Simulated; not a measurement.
# Charge state −1 of In_Ca in CaO (Fm-3m), part 2 of 2

Wanted: the geometry of In_Ca at charge −1 in CaO (Fm-3m), and the states that it brings. We take a cell of 54 host atoms with 1 Ca taken out and 1 In put in.

Plane-wave PAW DFT, r2SCAN; relaxation and single points of a defect supercell at fixed charge in a uniform background.

So far: Starting point; Relaxing the atoms, r2SCAN.

**3. Single point**

Level of this step: plane-wave PAW DFT, r2SCAN; single point of a charged defect supercell on the structure relaxed with r2SCAN; PAW set soft_1.

Defect states can disperse in a cell of this size, so the energy is taken again at a 2×2×2 shifted mesh, on the relaxed structure. This run also reports how far each state near the gap is spread.

The sampling is now a 2×2×2 shifted mesh.

qm1.point/input.yaml reads:

```yaml
crystal:
  checkpoint: "../qm1.relax.run"
  host: checkpoint
total_charge: -1
basis:
  ecutwfc: 500
  xc_grid: 2
hamiltonian:
  xc: r2scan
  pseudopotentials: { kind: paw, paw: { folder: soft_1 } }
kpoints:
  mp_grid: { grid: [2, 2, 2], shift: [0.5, 0.5, 0.5] }
scf:
  occupations: { method: fermi_dirac, width: 0.01 }
  max_iter: 80
output:
  forces: true
  eigenvalues: true
  charged_corrections:
    epsilon: 3.85
    static_epsilon: 16.67
    defect_position: [0.666667, 0.666667, 0.333333]
  eigenstates: { localisation: true }
  populations: true
  band_densities: [{ bands: [v1, v1] }, { bands: [c1, c1] }]
  write_density: true
  write_potential: true
  volumetric_format: npy
  elf: true
checkpoint:
  read: "../qm1.relax.run"
  write: "../qm1.point.run"
  compress: false
  write_wavefunctions: false
  write_every: 100000
```

On the command line:

```
dft run input.yaml --threads 4 --pin off --max-ram 7536MiB --backend cpu --events-out ev --progress --plain --runs-dir out
```

Numbers of over 12 decimals in the logs are rounded to 6 here.

Log:

```text
[...]
crystal.checkpoint: the structure is that of <dir>, a `relax` run, at its step 5: its result, under r2scan at a charge of -1 e; 54 atoms read, 0 with a starting moment; crystal.structure_sha256 for this input is
[...]
Crystal: 54 atoms, lattice volume = 744.345 Å³
Basis set: ecut = 500 eV, 18883 PW (Γ), exchange–correlation on 150×150×150 points (8 copies of the dense FFT grid, shifted against one another)
Bands: 272, of which v1, the nominal top of the filled ones, is band 218 counted from 1 (217 counted from 0)
Symmetry: 1 space group operations
[...]
k-points: 4 of 8 (time reversal used)
[...]
SCF iter   6: F=-68415.249358 eV  HF=-68415.249358 eV  |F-HF|=3.27e-8  |Δ(HF+E_count)|=   2.93e-8  Δρ=3.22e-6  dr2=6.39e-8  dr2_τ=9.35e-9  ethr=2.29e-11  ⟨swp⟩=18.8  Hψ=9419  notcnv=0
SCF 1 converged in 6 iterations: F = -68415.249358 eV  dr2 = 6.39e-8
[...]
SCF converged after 6 iterations
Free energy (F): -68415.249358 eV
[...]
Internal energy: -68415.249358 eV  (E = F + TS)
E sigma→0 (E₀):  -68415.249358 eV
Fermi energy:    11.130197 eV
[...]
--- Forces (eV/Å), atoms counted from 1 ---
  atom   1  Ca    -0.00174494    -0.00436288    -0.01336241
  atom   2  O     -0.00955600    -0.00698962     0.00100751
  [... 12 atoms left out ...]
  atom  15  Ca     0.00025481    -0.00839395    -0.00961228
  [... 12 atoms left out ...]
  atom  28  O      0.00143362    -0.00317726    -0.04831967
  [... 3 atoms left out ...]
  atom  32  O     -0.00380637    -0.03985598    -0.00400778
  [... 1 atom left out ...]
  atom  34  O      0.04333105     0.00401281     0.00091633
  [... 9 atoms left out ...]
  atom  44  O     -0.04344162    -0.00381315    -0.00014492
  [... 1 atom left out ...]
  atom  46  O      0.00441107     0.04573595     0.00359255
  atom  47  Ca     0.00131206    -0.01211892     0.01090673
  [... 2 atoms left out ...]
  atom  50  O     -0.00031934     0.00243385     0.04086476
  atom  51  In    -0.00044432    -0.00525594     0.00310700
  [... 1 atom left out ...]
  atom  53  Ca    -0.00586631    -0.00600567     0.00006811
  [... 1 atom left out ...]
  max |Σ_I F_I| component: 4.09e-2 eV/Å
--- Charged-cell corrections in eV (Makov–Payne, q = -1.000 e, ε = 3.850 of the electrons, 16.670 with the ions) ---
[...]
E_corr1          = +0.595995  (monopole, q²α_M/2εL)
  F Makov-Payne    = n/a  (the rows are of the electrons' constant alone; dft place-levels tells what screens the charge)
[...]
--- Band table (eV) ---
[...]
[... further k-points left out ...]
--- Löwdin populations: 54 sites ---
  site symbol       q [e]
     0     Ca      8.3345
     1      O      7.3700
  [... 12 atoms left out ...]
    14     Ca      8.3342
  [... 12 atoms left out ...]
    27      O      7.2819
  [... 3 atoms left out ...]
    31      O      7.2834
  [... 1 atom left out ...]
    33      O      7.2828
  [... 9 atoms left out ...]
    43      O      7.2825
  [... 1 atom left out ...]
    45      O      7.2820
    46     Ca      8.3341
  [... 2 atoms left out ...]
    49      O      7.2833
    50     In     13.0057
  [... 1 atom left out ...]
    52     Ca      8.3342
  [... 1 atom left out ...]
  spilling = 0.017860 (of n_electrons = 436.000000)
--- Band densities, each state counted as filled ---
  window                                       electrons  max residual (eV)  cut levels
  bands: [v1, v1]                               2.000000             2.0e-9           0
  bands: [c1, c1]                               2.000000             1.2e-4           0
```

It took 1.9 min on 4 threads of Arm Neoverse V1, shared host; peak memory 4.8 GiB; 7.3 min of CPU time.

The column dr2 measures how far the density is from self-consistency, as an energy; F and HF (Harris–Foulkes) agree once it is small.

Under r2SCAN at a 2×2×2 shifted mesh the largest force component on this structure is 0.05 eV/Å.

States next to the filling edge at the first k-point, on the run's own zero (eigenstates.tsv). The participation number counts the atoms that a state is spread over, of 54; bands count from 0.

| spin | band | energy (eV) | occupation | participation | largest share on | share |
| --- | --- | --- | --- | --- | --- | --- |
| both | 212 | 7.182 | 2.00 | 16.6 | O34 | 0.14 |
| both | 213 | 7.182 | 2.00 | 16.5 | O50 | 0.12 |
| both | 214 | 7.245 | 2.00 | 30.4 | O38 | 0.04 |
| both | 215 | 7.434 | 2.00 | 26.9 | O6 | 0.06 |
| both | 216 | 7.434 | 2.00 | 26.9 | O6 | 0.06 |
| both | 217 | 10.195 | 2.00 | 6.0 | In51 | 0.34 |
| both | 218 | 12.189 | 0.00 | 44.1 | Ca5 | 0.04 |
| both | 219 | 12.278 | 0.00 | 43.1 | Ca41 | 0.03 |
| both | 220 | 12.278 | 0.00 | 43.1 | Ca3 | 0.03 |
| both | 221 | 12.707 | 0.00 | 39.7 | In51 | 0.04 |
| both | 222 | 12.764 | 0.00 | 43.9 | Ca11 | 0.04 |

Under r2SCAN at the first k-point of a 2×2×2 shifted mesh, the highest filled state is spread over 6 of 54 atoms, and the lowest empty one, 1.99 eV above it, is spread over 44 of 54 atoms.

Valence electrons by atom (Löwdin), nearest atoms first, with the excess over far atoms of the same element, which can also hold differences between inequivalent host sites (the log counts sites from 0):

| atom | distance from the centre (Å) | electrons | excess |
| --- | --- | --- | --- |
| In51 | 0.00 | 13.006 | - |
| O46 | 2.59 | 7.282 | -0.089 |
| O28 | 2.59 | 7.282 | -0.089 |
| O34 | 2.59 | 7.283 | -0.088 |
| O44 | 2.59 | 7.283 | -0.089 |
| O50 | 2.59 | 7.283 | -0.088 |
| O32 | 2.60 | 7.283 | -0.088 |
| Ca53 | 3.37 | 8.334 | -0.002 |

Smooth density of the highest filled band in the ac plane at fractional y = 0.667, through the centre, with atoms of Ca and In within 0.45 Å of it.

Ten even steps from '0' (-9.25 × 1e-2 Å⁻³) to '9' (8.59 × 1e-2 Å⁻³), each cell a mean:
```
55555555555555555555555555555
55555555555555555555555555555
55555555555555555555555555555
55555555555555555555555555555
55555555555555555555555555555
55555555555555555555555555555
55555555555555555555555555555
55555555555555555555555555555
55555555555555555555555555555
55555555555555555555555555555
55555555555555555555555555555
55555555555555556655555555555
55555555555555567877655555555
55555555555555679999865555555
55555555555555679866997555555
55555555555555579830399655555
55555555555555567973279865555
55555555555555556799899865555
55555555555555555578998765555
55555555555555555556676655555
55555555555555555555555555555
55555555555555555555555555555
55555555555555555555555555555
55555555555555555555555555555
```
Columns run along a (10.2 Å), rows up along c (10.2 Å). Atoms in or near the plane, at fractional coordinates: Ca at (0.00, 0.00), Ca at (0.00, 0.33), Ca at (0.00, 0.67), Ca at (0.33, 0.00), Ca at (0.33, 0.33), Ca at (0.33, 0.66), Ca at (0.67, 0.00), In at (0.67, 0.33), Ca at (0.67, 0.66).

Smooth density of the lowest empty band in the ac plane at fractional y = 0.667, through the centre, with atoms of Ca and In within 0.45 Å of it.

Ten steps, logarithmic in the rise over the least value, from '0' (0.03 × 1e-2 Å⁻³) to '9' (1.16 × 1e-2 Å⁻³), each cell a mean:
```
99987778999997777899997666789
99877777899987777788997655568
78766677777877777666787665566
67765567766666667766677666666
77766567776666667776667766777
87777667887655567887777777888
99877778999766667999987777899
99976779999987667999997767899
99986667899998777899998666799
99986666689887777778997666678
78876655678876666666787665667
67776665667765555555677766566
77777666667766533345567776666
87777778888776530023456777888
98766789999876541356445667999
99866678999876553467744566899
99986667999987655357652456789
99987767899998766544420356678
77777777777777777654311346677
66666677766666677765544445677
66556677776665667776666555677
86556678988766567887776666789
97666679999876667999887777889
99876679999987667999998777899
```
Columns run along a (10.2 Å), rows up along c (10.2 Å). Atoms in or near the plane, at fractional coordinates: Ca at (0.00, 0.00), Ca at (0.00, 0.33), Ca at (0.00, 0.67), Ca at (0.33, 0.00), Ca at (0.33, 0.33), Ca at (0.33, 0.66), Ca at (0.67, 0.00), In at (0.67, 0.33), Ca at (0.67, 0.66).

ELF in the ac plane at fractional y = 0.667, through the centre, with atoms of Ca and In within 0.45 Å of it. It is the smooth field of the valence electrons, not physical close to the nuclei.

Ten even steps from '0' (0.02) to '9' (0.85), each cell a mean:
```
99930003999981000599996000179
99830110279972011048996001015
23310121002420012101331001100
00000001000000001000000000000
00110000000011000000011100000
41021015762012002675101200477
97100028999500005999830001799
99710017999950003999982000599
99940002999981000599996000179
99840010279982000048996001016
23310021003430001001342001100
00000000000000011110000000000
00110000000000122222100000000
40021015763001123333321000476
96100028999500123201232101799
99710017999950023200023200699
99930002899982012310013210179
99830110279982001232223210016
23310121002420001123333211000
00000001000000000001222210000
00110000000011000100001000010
41021015763012003775200000577
97100028999500005999830001799
99710017999950003999982000699
```
Columns run along a (10.2 Å), rows up along c (10.2 Å). Atoms in or near the plane, at fractional coordinates: Ca at (0.00, 0.00), Ca at (0.00, 0.33), Ca at (0.00, 0.67), Ca at (0.33, 0.00), Ca at (0.33, 0.33), Ca at (0.33, 0.66), Ca at (0.67, 0.00), In at (0.67, 0.33), Ca at (0.67, 0.66).

From the caveats of place-levels on the r2SCAN run of this state at a 2×2×2 shifted mesh, each cut to its opening words:

- charge −1: its alignment with the host at atomic sites is doubtful: the cell is too small to show whether the defect's potential has decayed: take a larger one

**4. What came out**

| Property | Result |
| --- | --- |
| charge | −1 |
| total moment | none, the run has no spin polarisation |
| energy gained in the first finished relaxation of this state as set up | 1.90 eV, from the randomly displaced start |
| largest displacement from the ideal sites | 0.20 Å |
| neighbours of In51 | O 2.59, O 2.59, O 2.59, O 2.59, O 2.60, O 2.60 Å |
| correction by place-levels, image charge and alignment (r2SCAN) | 0.06 eV |
| move of In51 off its site | 0.00 Å |
| highest filled state at the first k-point | spread over 6 of 54 atoms |
| lowest empty state at the first k-point | 1.99 eV above it, spread over 44 of 54 atoms |

At charge −1 the cell relaxes by 1.90 eV from its start (a figure that depends in part on that start) in its first finished relaxation; after the last one (r2SCAN) atoms stand up to 0.20 Å from the ideal sites; at the first k-point the highest filled state is spread over 6 of 54 atoms and the lowest empty one lies 1.99 eV above it. place-levels (r2SCAN) holds charge −1 at 0 μB, and puts (0/−1) at 3.23 eV (no change of the lowest state) above the valence top, with a gap of 4.20 eV. The energy fell by 1.905 eV from the randomly displaced start; against the sites as typed, O50 ends farthest off, by 0.20 Å, once the mean shift is taken out. Against a neutral run at the same places, place-levels reads the difference in charge as narrow (1.33 Å where it is widest against the cell, wide from 1.44 Å); the carrier so read can be that of either run. What this leaves open: r2SCAN makes the gap too small and tends to spread out bound carriers; spin–orbit coupling, which can matter with heavy atoms, is left out.

[Logs are printed without paths, hosts, clocks, repeated set-up lines and the standing remarks that a program may print on its own settings, such as how far it seeks lower states.]

[Hosts, paths, dates, database ids (printed as entryN), source tags and the programs' standing remarks are cut or masked in the printed files.]

[A defect's name tells the site on which it was built; relaxed atoms can leave that site.]

[For some hosts the program warned that the k-mesh of the response run may be too coarse for force constants and the static dielectric constant; such warnings are not shown here.]
